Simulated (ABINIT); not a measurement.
Two runs on BN (P6_3/mmc).

```
B N
1.0
     2.50399    0.00000    0.00000
    -1.25199    2.16852    0.00000
     0.00000    0.00000    6.66120
B N
2 2
Direct
  0.33333 0.66667 0.25000
  0.66667 0.33333 0.75000
  0.33333 0.66667 0.75000
  0.66667 0.33333 0.25000
```

The cell and positions come from the Crystallography Open Database and are kept as given unless a step says otherwise.

The first (ABINIT, G0W0 on PBE, norm-conserving files, 6×6×2 mesh, 206 bands, screening to 244.9 eV, Godby-Needs plasmon pole) moved the gap on the mesh from 4.31 eV to 5.71 eV.

Q: What gap does the second give (ABINIT, G0W0 on PBE, norm-conserving files, 6×6×2 mesh, 206 bands, screening to 244.9 eV, contour deformation)?

5.72 eV, that is +0.004 eV from the first. These two treatments agree here; that need not hold for other pole counts or grids.

The 6×6×2 mesh is coarse for this cell, which bears on the long-range parts of exchange and screening.

Measured cost of this study's runs, whether or not they are used above (ABINIT, PBE, BN, 4 atoms, cutoff 36 Ha), all on 8 MPI ranks of Arm Neoverse V1, shared host:

| run | k-mesh | bands | screening cutoff | frequencies | wall time |
| --- | --- | --- | --- | --- | --- |
| SCF | 9×9×4 | – | – | – | 8.1 s |
| states at fixed density | 6×6×2 | 214 | – | – | 29 s |
| screening | 6×6×2 | 206 | 9 Ha | plasmon pole | 58 s |
| G0W0 self-energy | 6×6×2 | 206 | 9 Ha | plasmon pole | 14 min |
| screening | 6×6×2 | 206 | 9 Ha | – | 2.1 min |
| G0W0 self-energy | 6×6×2 | 206 | 9 Ha | contour deformation | 8.6 min |

Each time is that of one step. Some steps read the files of earlier runs, which need not all be listed here.

[Paths, hosts, dates, memory and timing lines, banners, echoed tables and standing remarks are left out of the program output.]

[Logs are printed without paths, hosts, clocks, repeated set-up lines and the standing remarks that a program may print on its own settings, such as how far it seeks lower states.]

[Runs of the session that timed out or met a known fault of the program may be left out.]

[Hosts, paths, dates, database ids (printed as entryN), source tags and the programs' standing remarks are cut or masked in the printed files.]

[G0W0 gaps are taken among the corrected bands and points alone; a level outside them can change the order at an edge.]

[Where the unnamed code stands beside ABINIT at settings called matched, ABINIT's density can come from a denser mesh and the files from another edition; pairs whose starting gaps differed by over 0.03 eV were left out, so agreement reads better than it is.]
